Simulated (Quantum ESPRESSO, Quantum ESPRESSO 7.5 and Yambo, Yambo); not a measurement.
**Quasiparticle gap of MoSeS (2H monolayer (Janus)) in Yambo**

Aim: the G0W0 gap of MoSeS (2H monolayer (Janus)) on PBE, step by step.

Main program and level: Quantum ESPRESSO 7.5 and Yambo 5.3.0; PBE and many-body steps on it, plane waves.

**Experimental background.**

- Gap 1.755 eV: optical gap, A-exciton transition energy from PL; photoluminescence; 77 K; monolayer (exfoliated MoSe2 monolayer thermally sulfurized at 800 C) on SiO2/Si (“Lifetime of Excitons in Janus Monolayer MoSSe Prepared from Exfoliated MoSe2”, 2021, arxiv:2112.11211).

Report form: the programs' logs are mostly left out.

## Step 1: The structure

The cell holds 3 atoms: 1 Mo, 1 S and 1 Se. Cell: a = 3.252 Å, b = 3.252 Å, c = 16.000 Å, α = 90.0°, β = 90.0°, γ = 120.0°. Vacuum lies along c.

The structure was relaxed with PBE. The runs that relaxed it are not among those shown.

## Step 2: Ground state

This step: Quantum ESPRESSO 7.5; DFT, PBE, plane waves, norm-conserving pseudopotentials.

The ground-state density comes first.

pw.in

```
&control
  calculation = 'scf'
  prefix = 'x'
  outdir = 'o'
  pseudo_dir = 'pseudo'
/
&system
  ibrav = 0
  nat = 3
  ntyp = 3
  ecutwfc = 104.0
  nbnd = 27
  force_symmorphic = .true.
/
&electrons
  conv_thr = 1e-10
  electron_maxstep = 80
  mixing_beta = 0.5
/
ATOMIC_SPECIES
  Mo 95.95 Mo.upf
  S 32.06 S.upf
  Se 78.971 Se.upf
CELL_PARAMETERS angstrom
  3.2520935078 0.0000000001 0.0000000000
  -1.6260467539 2.8163955932 0.0000000000
  0.0000000000 0.0000000000 16.0000000000
ATOMIC_POSITIONS crystal
  Mo 0.3333333333 0.6666666667 0.5036921170
  S 0.6666666667 0.3333333333 0.5991880264
  Se 0.6666666667 0.3333333333 0.3971198566
K_POINTS automatic
  12 12 1 0 0 0
```

Launch:

```console
> OMP_NUM_THREADS=1 mpirun -n 8 pw.x -nk 8 -in pw.in > pw.out
```

The job ended after 31 s (8 MPI ranks of Arm Neoverse V2, shared host; peak memory 1.3 GiB).

Numbers from this step:

| Property | Result |
| --- | --- |
| total energy | -11419.6235 eV |
| gap | 1.560 eV |
| k of the valence top | 0, 0, 0 |
| k of the conduction bottom | 0.3333, 0.3333, 0 |
| least direct gap | 1.566 eV |

The gap is indirect, with the least direct gap 0.006 eV higher.

## Step 3: Bands along the symmetry lines

The cheap functional maps the bands first; the places of the edges decide which points the dearer methods must see.

pw.in

```
&control
  calculation = 'bands'
  prefix = 'x'
  outdir = 'o'
  pseudo_dir = 'pseudo'
/
&system
  ibrav = 0
  nat = 3
  ntyp = 3
  ecutwfc = 104.0
  nbnd = 28
  force_symmorphic = .true.
/
&electrons
  conv_thr = 1e-9
  electron_maxstep = 80
  diago_full_acc = .true.
  diago_thr_init = 5e-6
/
ATOMIC_SPECIES
  Mo 95.95 Mo.upf
  S 32.06 S.upf
  Se 78.971 Se.upf
CELL_PARAMETERS angstrom
  3.2520935078 0.0000000001 0.0000000000
  -1.6260467539 2.8163955932 0.0000000000
  0.0000000000 0.0000000000 16.0000000000
ATOMIC_POSITIONS crystal
  Mo 0.3333333333 0.6666666667 0.5036921170
  S 0.6666666667 0.3333333333 0.5991880264
  Se 0.6666666667 0.3333333333 0.3971198566
K_POINTS crystal
  25
  0.00000000 0.00000000 0.00000000 1
  0.06250000 0.00000000 0.00000000 1
  0.12500000 0.00000000 0.00000000 1
  0.18750000 0.00000000 0.00000000 1
  0.25000000 0.00000000 0.00000000 1
  0.31250000 0.00000000 0.00000000 1
  0.37500000 0.00000000 0.00000000 1
  0.43750000 0.00000000 0.00000000 1
  0.50000000 0.00000000 0.00000000 1
  0.47916667 0.04166667 0.00000000 1
  0.45833333 0.08333333 0.00000000 1
  0.43750000 0.12500000 0.00000000 1
  0.41666666 0.16666666 0.00000000 1
  0.39583333 0.20833333 0.00000000 1
  0.37500000 0.25000000 0.00000000 1
  0.35416666 0.29166666 0.00000000 1
  0.33333333 0.33333333 0.00000000 1
  0.29166666 0.29166666 0.00000000 1
  0.25000000 0.25000000 0.00000000 1
  0.20833333 0.20833333 0.00000000 1
  0.16666666 0.16666666 0.00000000 1
  0.12500000 0.12500000 0.00000000 1
  0.08333333 0.08333333 0.00000000 1
  0.04166667 0.04166667 0.00000000 1
  0.00000000 0.00000000 0.00000000 1
```

The job ended after 12 s (8 MPI ranks; peak memory 1.1 GiB; 87 s of CPU time).

Numbers from this step:

```
gap                        : 1.560 eV
k of the valence top       : 0, 0, 0
k of the conduction bottom : 0.3333, 0.3333, 0
least direct gap           : 1.566 eV
```

The gap is 1.560 eV, as in the run before at this level.

Electronic bands along the path, in eV, zero at the top of the highest filled band:

```
  point  band 19  band 20  band 21  band 22  band 23  band 24  band 25  band 26
      Γ    -1.88    -1.19    -1.19     0.00     2.80     2.80     3.13     3.13
halfway    -2.38    -1.44    -1.40    -0.64     1.93     2.33     2.81     3.72
      M    -2.95    -1.86    -0.76    -0.61     2.07     2.49     3.68     4.16
halfway    -3.03    -2.28    -1.86    -0.24     1.96     2.78     3.32     4.14
      K    -3.45    -2.87    -2.09    -0.01     1.56     2.84     3.30     4.59
halfway    -3.01    -1.78    -1.15    -0.59     1.73     2.30     2.61     4.00
      Γ    -1.88    -1.19    -1.19     0.00     2.80     2.80     3.13     3.13
```

## Step 4: Empty states on the mesh, 9×9×1 mesh, 306 bands

The sums over transitions need many empty states on a uniform mesh; this step solves for them.

pw.in

```
&control
  calculation = 'nscf'
  prefix = 'x'
  outdir = 'o'
  pseudo_dir = 'pseudo'
/
&system
  ibrav = 0
  nat = 3
  ntyp = 3
  ecutwfc = 104.0
  nbnd = 306
  force_symmorphic = .true.
/
&electrons
  conv_thr = 1e-9
  electron_maxstep = 80
  diago_full_acc = .true.
  diago_thr_init = 5e-6
/
ATOMIC_SPECIES
  Mo 95.95 Mo.upf
  S 32.06 S.upf
  Se 78.971 Se.upf
CELL_PARAMETERS angstrom
  3.2520935078 0.0000000001 0.0000000000
  -1.6260467539 2.8163955932 0.0000000000
  0.0000000000 0.0000000000 16.0000000000
ATOMIC_POSITIONS crystal
  Mo 0.3333333333 0.6666666667 0.5036921170
  S 0.6666666667 0.3333333333 0.5991880264
  Se 0.6666666667 0.3333333333 0.3971198566
K_POINTS automatic
  9 9 1 0 0 0
```

Launch:

```console
> OMP_NUM_THREADS=1 mpirun -n 8 pw.x -nk 4 -in pw.in > pw.out
```

Run time: 2 min. Hardware: 8 MPI ranks; peak memory 2.3 GiB.

Numbers from this step:

```
gap                                                           : 1.560 eV
k of the valence top                                          : 0, 0, 0
k of the conduction bottom                                    : 0.3333, 0.3333, 0
least direct gap                                              : 1.566 eV
k points computed                                             : 12
lowest point of the top converged band, above the valence top : 85.5890 eV
```

On this mesh the gap is 1.560 eV.

## Step 5: Conversion and set-up

This step: Yambo 5.3.0; conversion and set-up on PBE, plane waves, norm-conserving pseudopotentials.

The states are converted to the many-body program's format and the q mesh is built.

Launch:

```console
> (cd o/x.save; p2y > p2y.log; mv SAVE ../..); yambo > setup.log
```

## Step 6: Screening and self-energy, 9×9×1 mesh, 154 bands, screening to 142.9 eV

Now the one-shot GW correction: screening in the RPA, then the self-energy of the levels asked for.

This step: G0W0 on PBE, plane waves, norm-conserving pseudopotentials.

gw2.in

```
HF_and_locXC
gw0
dyson
ppa
em1d
rim_cut
rim_w
RandQpts= 3000000
RandGvec= 100 RL
CUTGeo= "slab z"
RandGvecW= 9 RL
EXXRLvcs= 104 Ry
VXCRLvcs= 416 Ry
Chimod= "HARTREE"
% BndsRnXp
 1 | 154 |
%
NGsBlkXp= 10.5 Ry
% LongDrXp
 1 | 1 | 0 |
%
% GbndRnge
 1 | 154 |
%
DysSolver= "n"
ExtendOut
PPAPntXp= 27.21138 eV
% QPkrange
 1 | 1 | 21 | 24 |
 12 | 12 | 21 | 24 |
%
```

Launch:

```console
> OMP_NUM_THREADS=1 mpirun -n 8 yambo -F gw2.in -J gw2 -C gw2 > gw2.log
```

Numbers from this step:

- G0W0 gap on the points computed: 2.430 eV
- starting gap on the mesh: 1.560 eV
- k of the valence top: 0.3333, 0.3333, 0
- k of the conduction bottom: 0.3333, 0.3333, 0
- least direct G0W0 gap on the computed points: 2.430 eV
- Z at the valence top: 0.7468
- Z at the conduction bottom: 0.7414

The gap on the mesh goes from 1.56 eV to 2.43 eV, a correction of +0.87 eV.

Limits: finite bands, cutoff and mesh; no spin-orbit coupling. v1 is the top filled band, c1 the lowest empty one. The levels before and after the correction (eV, zero at the valence-band top of each column):

```
           conduction bottom  valence top
Kohn-Sham               1.56         0.00
     G0W0               2.43         0.00
```

```
                        level  energy (eV)
Kohn-Sham  (0.333 0.333 0) v2       -2.089
Kohn-Sham  (0.333 0.333 0) v1       -0.006
Kohn-Sham  (0.333 0.333 0) c1        1.560
Kohn-Sham  (0.333 0.333 0) c2        2.838
     G0W0  (0.333 0.333 0) v2       -2.543
     G0W0  (0.333 0.333 0) v1        0.000
     G0W0  (0.333 0.333 0) c1        2.430
     G0W0  (0.333 0.333 0) c2        3.638
```

## Step 7: Where the time went

Times are wall times on the hardware named with each run, good to a factor of about two.

```
                          step    time  memory (GiB)
                  ground state    31 s           1.3
bands along the symmetry lines    12 s           1.1
      empty states on the mesh   2 min           2.3
```

## Step 8: Summary of results

```json
{"PBE gap": "1.56 eV, indirect (only 6 meV under the direct gap)", "G0W0 gap on the mesh": "2.43 eV", "GW settings": "9×9×1 mesh, 154 bands, screening to 142.9 eV, Godby-Needs plasmon pole", "known limits": "not at the basis limit; no spin-orbit coupling"}
```

In words: G0W0 moves the gap on the mesh from 1.56 eV to 2.43 eV (+0.87 eV), with Z of 0.75 and 0.74 at the edges. Only 2 of the mesh's irreducible points were corrected, so a valley elsewhere could overtake. The dearest step here is «screening and self-energy». Against experiment, by G0W0@PBE: the direct gap of 2.43 eV lies +0.68 eV from the measured 1.755 eV (exciton, 77 K, on SiO2/Si, 2021). An exciton line or allowed optical edge lies below the quasiparticle gap by the binding energy; a forbidden edge can push the onset above it. The computed sheet is free-standing; a substrate or cover screens it further and lowers both gap and binding, while the exciton line moves little. The calculation has static nuclei and no excitons; a measured gap holds zero-point and thermal motion, which mostly lowers it. Bands and cutoff are finite, so the gap is not at the basis limit. The miss can reach some tenths of an eV and take either sign; the mesh is an error of its own. In the G0W0 run levels were corrected at 2 k points alone, so a gap called «on the mesh» is the least over those, and an edge elsewhere would be missed. The many-body steps are scalar-relativistic: spin-orbit coupling is not in them.

[Paths, hosts, dates, memory and timing lines, banners, echoed tables and standing remarks are left out of the program output.]

[Logs are printed without paths, hosts, clocks, repeated set-up lines and the standing remarks that a program may print on its own settings, such as how far it seeks lower states.]

[Runs of the session that timed out or met a known fault of the program may be left out.]

[Hosts, paths, dates, database ids (printed as entryN), source tags and the programs' standing remarks are cut or masked in the printed files.]
